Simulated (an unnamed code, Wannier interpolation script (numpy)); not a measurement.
# CoPd: Hall response under strain

Aim: follow the Hall conductivities of CoPd as the cell is strained.

Method: PBEsol, plane waves, spinors with spin–orbit coupling; Wannier interpolation on the unnamed code's states.

## 1. The starting structure

The structure is trigonal, space group R-3m (No. 166). The conventional cell has a = 2.692 Å, b = 2.692 Å, c = 12.882 Å, α = 90.00°, β = 90.00°, γ = 120.00°. Nearest to Co lie 6 Pd at 2.65 Å and 6 Co at 2.69 Å. Nearest to Pd lie 6 Co at 2.65 Å and 6 Pd at 2.69 Å. Farther neighbours are not listed.

Structure file:

```cif
data_structure
_symmetry_space_group_name_H-M 'R-3m:H'
_symmetry_Int_Tables_number 166
_cell_length_a 2.6919
_cell_length_b 2.6919
_cell_length_c 12.8818
_cell_angle_alpha 90.000
_cell_angle_beta 90.000
_cell_angle_gamma 120.000
_cell_volume 80.84
loop_
_atom_site_label
_atom_site_type_symbol
_atom_site_symmetry_multiplicity
_atom_site_Wyckoff_symbol
_atom_site_fract_x
_atom_site_fract_y
_atom_site_fract_z
_atom_site_occupancy
Co1 Co 3 a 0.00000 0.00000 0.00000 1
Pd1 Pd 3 b 0.66667 0.33333 0.83333 1
```

The cell is taken from the Materials Project. The cell comes from a database of computed structures and need not be a phase that has been made.

## 2. The state with spin–orbit coupling, the unnamed code

Without spin–orbit coupling the anomalous Hall conductivity of a collinear magnet vanishes, so the run uses two-component states. It also sets the energy scale for the windows of the Wannier step. With the coupling on, the direction of the moments lowers the symmetry and decides which components may be finite. A path through the zone is solved too, as a test for the model.

Starting order: parallel moments, majority spin along (0.00, 0.00, 1.00).

The input, input.yaml:

```yaml
crystal:
  lattice:
    - [1.3459330638, 0.7770748167, 4.2939193827]
    - [-1.3459330638, 0.7770748167, 4.2939193827]
    - [0.0, -1.5541496334, 4.2939193827]
  atoms:
    - { symbol: Co, position: [0.0, 0.0, 0.0], spin: 2.0, spin_axis: [0.0, 0.0, 1.0] }
    - { symbol: Pd, position: [0.5, 0.5, 0.5] }
kpoints:
  mp_grid: { grid: [9, 9, 9] }
  band_path:
    path:
      - [0.0, 0.0, 0.0]
      - [0.5, 0.5, 0.5]
      - [0.8114996686, 0.1885003314, 0.5]
      - [0.5, -0.1885003314, 0.1885003314]
      - [0.5, 0.0, 0.0]
      - [0.0, 0.0, 0.0]
    npoints: 15
scf:
  occupations: { method: fermi_dirac, width: 0.05 }
  n_extra_bands: 19
  max_iter: 120
hamiltonian:
  xc: pbesol
  pseudopotentials: { kind: nc_fr }
magnetization:
  noncollinear: true
  spin_orbit: true
basis:
  ecutwfc: 1040.0
output:
  write_bands: true
  eigenvalues: true
checkpoint:
  write: ck
```

The run is started by

```
dft run input.yaml --threads 2 --pin off --max-ram 5120MiB --backend cpu --events-out ev --progress --plain --runs-dir out
```

Numbers of over 12 decimals in the logs are rounded to 6 here.

What it wrote:

```text
Warning: basis.ecutwfc = 1040 eV is below the records' recommended 1306.14654 eV, and the density's cutoff is lower with it unless basis.ecutrho_ratio is high enough to keep the records' density cutoff: compare with a run at a higher cutoff
[...]
k-point 0: bands = [... 31 lower, 17.1772, 17.6694, 17.8185, 18.3057, 18.3834, 18.8081, 18.8129, 19.2379, ... 15 higher]
  k-point 1: bands = [... 31 lower, 16.8566, 17.2686, 17.6571, 17.9616, 18.2947, 18.4500, 19.2095, 20.2292, ... 15 higher]
  k-point 2: bands = [... 31 lower, 17.0639, 17.2428, 17.4413, 17.6554, 18.1174, 18.7222, 19.0401, 22.0485, ... 15 higher]
  k-point 84: bands = [... 31 lower, 16.7411, 17.0994, 17.1681, 17.5563, 17.8474, 18.0147, 18.1429, 18.8523, ... 15 higher]
[key lines of the parts left out:]
SCF converged after 15 iterations
Magnetization: |M| = 2.1095 μB,  M = (+0.0000, +0.0000, +2.1095) μB
Free energy (F): -7827.207307 eV
Fermi energy:    18.593760 eV
```

It took 1.8 min on 2 threads of Arm Neoverse V1, shared host; peak memory 0.78 GiB.

Read from the output:

```yaml
fermi_energy: 18.59 eV
magnetization: 2.109 μB
```

The run ends ferromagnetic, in the typed pattern.

The cutoff lies under the one recommended for these potentials, to save time; total energies need not be converged at it.

## 3. Overlaps and projections

Hall sums need up to millions of k-points, far too many to solve directly. Wannier functions carry the Hamiltonian from a coarse mesh to any point. States in the frozen window are kept exactly on the mesh, and the wide outer window gives the s and p orbitals states to project on.

Trial orbitals: Co 4s, Co 4p, Co 3d, Pd 5s, Pd 5p and Pd 4d (36 spinor functions). The windows are counted from the Fermi energy of the run before: outer to 43.9 eV above it, frozen to 3.0 eV.

input.yaml, the sections that differ from step 2:

```yaml
kpoints:
  mp_grid: { grid: [9, 9, 9] }
checkpoint:
  read: ck
  post_process_only: true
output:
  wannier:
    kmesh: [6, 6, 6]
    projections:
      - { species: Co, l: s, shell: 4 }
      - { species: Co, l: p, shell: 4 }
      - { species: Co, l: d, shell: 3 }
      - { species: Pd, l: s, shell: 5 }
      - { species: Pd, l: p, shell: 5 }
      - { species: Pd, l: d, shell: 4 }
    seedname: w
    disentanglement: { window: [10.3, 62.53], frozen_window: [10.3, 21.59] }
# crystal, scf, hamiltonian, magnetization, basis: as in step 2
```

What it wrote:

```text
[...]
Co: the file doesn't list 4p, so it is added from the neutral free atom
Pd: the file doesn't list 5s, so it is added from the neutral free atom
Pd: the file doesn't list 5p, so it is added from the neutral free atom
[...]
Crystal: 2 atoms, lattice volume = 26.946 Å³
Basis set: ecut = 1040 eV, 2045 PW (Γ), FFT grids on a1−a3, a2−a3, a3
[...]
--- Band table (eV; the first three rows and the last of 85) ---
  k-point 0: bands = [... 31 lower, 17.1772, 17.6694, 17.8185, 18.3057, 18.3834, 18.8081, 18.8129, 19.2379, ... 15 higher]
  k-point 1: bands = [... 31 lower, 16.8566, 17.2686, 17.6571, 17.9616, 18.2947, 18.4500, 19.2095, 20.2292, ... 15 higher]
  k-point 2: bands = [... 31 lower, 17.0639, 17.2428, 17.4413, 17.6554, 18.1174, 18.7222, 19.0401, 22.0485, ... 15 higher]
  k-point 84: bands = [... 31 lower, 16.7411, 17.0994, 17.1681, 17.5563, 17.8474, 18.0147, 18.1429, 18.8523, ... 15 higher]
[key lines of the parts left out:]
Magnetization: |M| = 2.1095 μB,  M = (+0.0000, +0.0000, +2.1095) μB
Free energy (F): -7827.207307 eV
Fermi energy:    18.593760 eV
```

It took 17 min on 2 threads; peak memory 2.9 GiB.

The run warns that some states missed the solver's threshold; the test on the path below shows whether that reached the model.

The run wrote the overlaps, projections and energies for the next step.

## 4. Sums over the zone

The Berry curvature peaks sharply where spin–orbit coupling splits states near the Fermi energy, so the sum is repeated on finer meshes, and a temperature smooths the occupation step.

A script picks the subspace from the projections, lowers the spread by a short descent, and takes spin and orbital operators from the orthonormalised projections. Pairs of states closer than 0.02 eV are damped in the spin and orbital sums (the key broadening serves the optics alone). Meshes are rounded to multiples of the Wannier mesh, and the results are averaged over the point group, which imposes its zeros and equalities. The tops of the windows are set anew from the energies on the Wannier mesh. Vectors are given as (σ_yz, σ_zx, σ_xy). The axis is that of the majority spin, which the programs print as a positive magnetization (up less down electrons); the magnetic moment of electrons points against their spin, so papers that count along it give the other sign.

The input, berry.in:

```
seed = w
model = projections
fermi_energy = 18.59376
temperature = 100
threads = 2
electrons = 19
moments = 0.000 -0.000 1.846  0.000 -0.000 0.245
meshes = 12 12 12  30 30 30  48 48 48
reduce_mesh = true
outer_window = 10.3 60.67
frozen_window = 10.3 21.59
subspace_iterations = 15
spread_steps = 150
start = atomic
broadening = 0.05
plane = -0.0 -0.5 -0.5  0 1 0  0 0 1
plane_points = 61
node_window = 0.2
node_mesh = 14
tight_binding_limit = true
bands_file = bands.tsv
path = 0 0 0  0.5 0.5 0.5  0.81149967 0.18850033 0.5  0.5 -0.18850033 0.18850033  0.5 0 -0  0 0 0
check_window = 1.5
```

The run is started by

```
python berry.py berry.in
```

What it wrote:

```text
Wannier interpolation of Berry-phase quantities

 bands 86, functions 36, k-points 216 (6 6 6), neighbours 8
 states in the outer window: 58 to 69; frozen: 20 to 24
 subspace: Omega_I = 24.4274 A^2 after 15 iterations; least singular value of the projections 3.66e-02; spread descent 62 steps; share on the trial orbitals 0.9924
 total spread 39.6653 A^2
   n      centre (A)                     spread (A^2)
   1    0.0000    0.0000    0.0000     1.4071
   2    0.0000    0.0000    0.0000     1.4250
   3    0.0000    0.0000    0.0000     1.7722
   4    0.0000    0.0000    0.0000     1.8090
   5    0.0000    0.0000    0.0000     1.6314
   6    0.0000    0.0000    0.0000     1.6776
[...]
sums are averaged over 12 operations of the point group (6 with time reversal)
 Fermi level of the model for 19 electrons at 100 K: 18.5521 eV (-42 meV from the typed one)

 bands on the path within 1.5 eV of the Fermi level: miss against the run's own, r.m.s. 3.4 meV, largest 39 meV (1116 levels)
 model ready after 46 s

 anomalous Hall conductivity at the Fermi level (S/cm)
   mesh            T = 0: yz          zx          xy    |  T: yz          zx          xy       seconds   points summed
   12   12   12          0.0         0.0        38.3  |         0.0         0.0        50.4       3.9      1728
   30   30   30          0.0         0.0       -59.7  |         0.0         0.0       -11.2       9.2      4104
   48   48   48          0.0         0.0      -317.6  |         0.0         0.0      -219.6      30.3     14040
 mesh 12 12 12: spin Hall z:xy x:yz y:zx     292.3    1683.8     582.9; orbital     682.7    2497.3    2445.5; Nernst   0.000   0.000  -0.345
 mesh 30 30 30: spin Hall z:xy x:yz y:zx     377.8    1685.4     565.6; orbital     532.0    2648.6    2290.3; Nernst   0.000   0.000  -0.417
 mesh 48 48 48: spin Hall z:xy x:yz y:zx     316.5    1499.7     866.8; orbital     589.7    2547.4    2390.3; Nernst   0.000   0.000   0.180
 without the off-diagonal position elements, mesh 30 30 30, at T:         0.0         0.0        -5.6
 largest part removed by the averaging on the shifted mesh 12 12 12 (noise of model and mesh): ahc 145, shc 576, ohc 179

 at the Fermi level, T = 100 K: states below 18.986, density of states 2.091 /eV a cell
 anomalous Nernst conductivity yz zx xy (A/(m K)):     0.000     0.000     0.180
 plasma energies xx yy zz (eV):    5.842    5.842    5.499
 spin moment of the model (muB):    0.000    0.000    2.188
 orbital moment about the atoms (muB):   0.0000   0.0000   0.1528
 spin Hall conductivity ((hbar/e) S/cm); rows current, columns field
   x       152.2        0.0        0.0
             0.0     -152.2     1499.7
             0.0     -866.8        0.0
   y         0.0     -152.2    -1499.7
          -152.2        0.0        0.0
           866.8        0.0        0.0
   z         0.0      316.5        0.0
          -316.5        0.0        0.0
             0.0        0.0        0.0
 orbital (atom-centred) Hall conductivity ((hbar/e) S/cm); rows current, columns field
   x      -479.6        0.0        0.0
             0.0      479.6     2547.4
             0.0    -2390.3        0.0
   y         0.0      479.6    -2547.4
           479.6        0.0        0.0
          2390.3        0.0        0.0
   z         0.0      589.7        0.0
          -589.7        0.0        0.0
             0.0        0.0        0.0
[...]
curvature map on 61 x 61 points: largest |Omega| x y z (A^2)      458.6      311.8      122.1

 touching points of neighbouring bands within 0.2 eV: 24 found (32 s; the search isn't exhaustive)
    k (fractional)              lower band  E-EF (eV)  Chern number
  -0.0680  -0.0443   0.4545       18      -0.046 line or unresolved
  -0.0443  -0.0678   0.4546       18      -0.046 line or unresolved
   0.4541  -0.0697  -0.0443       18      -0.045 line or unresolved
  -0.0696   0.4541  -0.0443       18      -0.045 line or unresolved
  -0.0443   0.4538  -0.0705       18      -0.045 line or unresolved
   0.4538  -0.0443  -0.0706       18      -0.045 line or unresolved
   0.0550   0.0467  -0.4578       18      -0.050 line or unresolved
   0.0504  -0.4583   0.0497       18      -0.051 line or unresolved
  -0.4583   0.0504   0.0497       18      -0.051 line or unresolved
  -0.4785  -0.4785   0.0051       17      -0.076       +1
  -0.4784   0.0051  -0.4784       17      -0.077       +1
   0.0051  -0.4784  -0.4784       17      -0.077       +1
   0.1409   0.0502  -0.4514       18       0.005 line or unresolved
   0.0501   0.1409  -0.4515       18       0.005 line or unresolved
   0.0502  -0.4513   0.1403       18       0.004 line or unresolved
  -0.4513   0.0502   0.1403       18       0.004 line or unresolved
  -0.4514   0.1406   0.0501       18       0.005 line or unresolved
   0.1406  -0.4514   0.0501       18       0.005 line or unresolved
  -0.0502   0.4513  -0.1403       18       0.004 line or unresolved
   0.4513  -0.0502  -0.1403       18       0.004 line or unresolved
  -0.1409  -0.0502   0.4514       18       0.005 line or unresolved
  -0.0501  -0.1409   0.4515       18       0.005 line or unresolved
   0.4514  -0.1406  -0.0501       18       0.005 line or unresolved
  -0.1406   0.4514  -0.0501       18       0.005 line or unresolved

 done after 138 s
```

Run time: 2.3 min. Hardware: 2 threads; peak memory 0.98 GiB; 3.2 min of CPU time.

Counting electrons on the dense mesh moves the Fermi energy by -42 meV from the typed one; the mesh and smearing of the self-consistent run and the miss of the model all enter. All sums of the script use the moved value.

The model follows the run's bands within 1.5 eV of the Fermi energy to 3.4 meV r.m.s. and 39 meV at worst, inside the 50 and 400 meV that were set as limits.

On the meshes from coarse to fine the Hall conductivity along the spin axis at 100 K reads 50, -11 and -220 S/cm. The last step changes it by about 95 %, so the sum is not converged.

On the meshes from coarse to fine the spin Hall component z:xy at 100 K reads 292, 378 and 316 (hbar/e) S/cm. The last step changes it by about 19 %, so the sum is not converged.

T = 100 K, mesh [48, 48, 48]. Table of anomalous Hall conductivity, xy by shift of the Fermi energy, zero at the neutral filling:

| shift of the Fermi energy (eV) | anomalous Hall conductivity, xy (S/cm) |
| --- | --- |
| -1.50 | -630 |
| -1.40 | -943 |
| -1.35 | -1513 |
| -1.25 | -1812 |
| -1.20 | -2614 |
| -1.10 | -2894 |
| -1.00 | -2961 |
| -0.95 | -1795 |
| -0.85 | -1942 |
| -0.75 | -1297 |
| -0.70 | -782 |
| -0.60 | -1516 |
| -0.55 | -1414 |
| -0.45 | -804 |
| -0.35 | -480 |
| -0.30 | -243 |
| -0.20 | -413 |
| -0.10 | -289 |
| -0.05 | -106 |
| 0.00 | -220 |
| 0.05 | 68.9 |
| 0.10 | -33.6 |
| 0.20 | 204 |
| 0.30 | 419 |
| 0.35 | 146 |
| 0.45 | 190 |
| 0.55 | 897 |
| 0.60 | 1032 |
| 0.70 | 1694 |
| 0.75 | 1306 |
| 0.85 | 972 |
| 0.95 | 1252 |
| 1.00 | 538 |
| 1.10 | 258 |
| 1.20 | 202 |
| 1.25 | 181 |
| 1.35 | 139 |
| 1.40 | 123 |
| 1.50 | 97.8 |

T = 100 K, mesh [48, 48, 48]. The spin Hall conductivity, z:xy by shift of the Fermi energy, zero at the neutral filling:

shift of the Fermi energy (eV), spin Hall conductivity, z:xy ((hbar/e) S/cm) and a bar from the least value:
```
    -1.50        276 ######
    -1.40        437 ############
    -1.30        354 #########
    -1.20        661 ####################
    -1.10        325 ########
    -1.00        755 #######################
    -0.90        751 #######################
    -0.80        922 #############################
    -0.65        385 ##########
    -0.55        275 ######
    -0.45        315 #######
    -0.35        446 ############
    -0.25        543 ###############
    -0.15        444 ############
    -0.05        344 ########
     0.00        316 #######
     0.05        287 ######
     0.15        371 #########
     0.25        320 #######
     0.35        201 ###
     0.45        292 ######
     0.55        702 #####################
     0.65        853 ##########################
     0.80        956 ##############################
     0.90        575 ################
     1.00        340 ########
     1.10        215 ####
     1.20        177 ##
     1.30        140 #
     1.40        120 
     1.50        113
```

## 5. SCF on spinors, the unnamed code

The cell is changed (volume strain -0.060, counted from the unstrained cell), and the chain is run anew.

Starting order: parallel moments, majority spin along (0.00, 0.00, 1.00).

The cell differs from the one that the last finished run ended in (a 4.567 → 4.473 Å, b 4.567 → 4.473 Å, c 4.567 → 4.473 Å).

input.yaml, the sections that differ from step 3:

```yaml
crystal:
  lattice:
    - [1.31845733, 0.7612117, 4.20626378]
    - [-1.31845733, 0.7612117, 4.20626378]
    - [0.0, -1.52242339, 4.20626378]
  atoms:
    - { symbol: Co, position: [0.0, 0.0, 0.0], spin: 2.0, spin_axis: [0.0, 0.0, 1.0] }
    - { symbol: Pd, position: [0.5, 0.5, 0.5] }
kpoints:
  mp_grid: { grid: [9, 9, 9] }
  band_path:
    path:
      - [0.0, 0.0, 0.0]
      - [0.5, 0.5, 0.5]
      - [0.8114996683, 0.1885003317, 0.5]
      - [0.4999999995, -0.188500331, 0.1885003314]
      - [0.5000000002, 8.0e-10, 1.0e-10]
      - [0.0, 0.0, 0.0]
    npoints: 15
output:
  write_bands: true
  eigenvalues: true
checkpoint:
  write: ck
# scf, hamiltonian, magnetization, basis: as in step 3
```

The run is started by

```
dft run input.yaml --threads 2 --pin off --max-ram 5120MiB --backend cpu --events-out ev --progress --plain --runs-dir out
```

What it wrote:

```text
[...]
Crystal: 2 atoms, lattice volume = 25.329 Å³
Basis set: ecut = 1040 eV, 1907 PW (Γ), FFT grids on a1−a3, a2−a3, a3
Bands: 54, of which v1, the nominal top of the filled ones, is band 35 counted from 1 (34 counted from 0)
Symmetry: 6 space group operations + 6 with time reversal
[...]
k-points: 85 of 729 (time reversal used)
[...]
k-point 0: bands = [... 31 lower, 18.5726, 19.2435, 19.3880, 19.7981, 19.8725, 20.2552, 20.2622, 20.8067, ... 15 higher]
  k-point 1: bands = [... 31 lower, 18.3575, 18.6641, 19.2194, 19.3949, 19.7655, 19.9433, 20.7709, 21.8378, ... 15 higher]
  k-point 2: bands = [... 31 lower, 18.5510, 18.6473, 18.9845, 19.0605, 19.5779, 20.2364, 20.5805, 23.7932, ... 15 higher]
  k-point 84: bands = [... 31 lower, 18.2295, 18.5219, 18.6656, 19.0909, 19.2757, 19.4792, 19.5935, 20.3642, ... 15 higher]
[key lines of the parts left out:]
SCF converged after 14 iterations
Magnetization: |M| = 2.0940 μB,  M = (-0.0000, +0.0000, +2.0940) μB
Free energy (F): -7827.252790 eV
Fermi energy:    20.107770 eV
```

The job ended after 93 s (2 threads; peak memory 0.75 GiB).

Read from the output:

```
Fermi energy  : 20.11 eV
magnetization : 2.094 μB
```

The run ends ferromagnetic, in the typed pattern.

## 6. Wannier functions

The Wannier step is made anew for this run.

Trial orbitals: Co 4s, Co 4p, Co 3d, Pd 5s, Pd 5p and Pd 4d (36 spinor functions). The windows are counted from the Fermi energy of the run before: outer to 45.8 eV above it, frozen to 3.0 eV.

input.yaml, the sections that differ from step 5:

```yaml
kpoints:
  mp_grid: { grid: [9, 9, 9] }
checkpoint:
  read: ck
  post_process_only: true
output:
  wannier:
    kmesh: [6, 6, 6]
    projections:
      - { species: Co, l: s, shell: 4 }
      - { species: Co, l: p, shell: 4 }
      - { species: Co, l: d, shell: 3 }
      - { species: Pd, l: s, shell: 5 }
      - { species: Pd, l: p, shell: 5 }
      - { species: Pd, l: d, shell: 4 }
    seedname: w
    disentanglement: { window: [11.4, 65.9], frozen_window: [11.4, 23.11] }
# crystal, scf, hamiltonian, magnetization, basis: as in step 5
```

What it wrote:

```text
[...]
Co: the file doesn't list 4p, so it is added from the neutral free atom
Pd: the file doesn't list 5s, so it is added from the neutral free atom
Pd: the file doesn't list 5p, so it is added from the neutral free atom
[...]
Crystal: 2 atoms, lattice volume = 25.329 Å³
Basis set: ecut = 1040 eV, 1907 PW (Γ), FFT grids on a1−a3, a2−a3, a3
[...]
--- Band table (eV; the first three rows and the last of 85) ---
  k-point 0: bands = [... 31 lower, 18.5726, 19.2435, 19.3880, 19.7981, 19.8725, 20.2552, 20.2622, 20.8067, ... 15 higher]
  k-point 1: bands = [... 31 lower, 18.3575, 18.6641, 19.2194, 19.3949, 19.7655, 19.9433, 20.7709, 21.8378, ... 15 higher]
  k-point 2: bands = [... 31 lower, 18.5510, 18.6473, 18.9845, 19.0605, 19.5779, 20.2364, 20.5805, 23.7932, ... 15 higher]
  k-point 84: bands = [... 31 lower, 18.2295, 18.5219, 18.6656, 19.0909, 19.2757, 19.4792, 19.5935, 20.3642, ... 15 higher]
[key lines of the parts left out:]
Magnetization: |M| = 2.0940 μB,  M = (+0.0000, +0.0000, +2.0940) μB
Free energy (F): -7827.252790 eV
Fermi energy:    20.107770 eV
```

Elapsed: 16 min, on 2 threads; peak memory 2.8 GiB.

The run warns that some states missed the solver's threshold; the test on the path below shows whether that reached the model.

The run wrote the overlaps, projections and energies for the next step.

[end of part 1 of 2]

[Logs and program files are shortened in this print: banners, set-up blocks, solver, clock and traceback lines can be left out without a mark of their own.]

[Logs are printed without paths, hosts, clocks, repeated set-up lines and the standing remarks that a program may print on its own settings, such as how far it seeks lower states.]

[Hosts, paths, dates, database ids (printed as entryN), source tags and the programs' standing remarks are cut or masked in the printed files.]

[Where a cell is said to come from a database of computed structures, the database is the Materials Project.]

[Lattice constants of own cells that a recipe calls measured were typed without a cited source.]
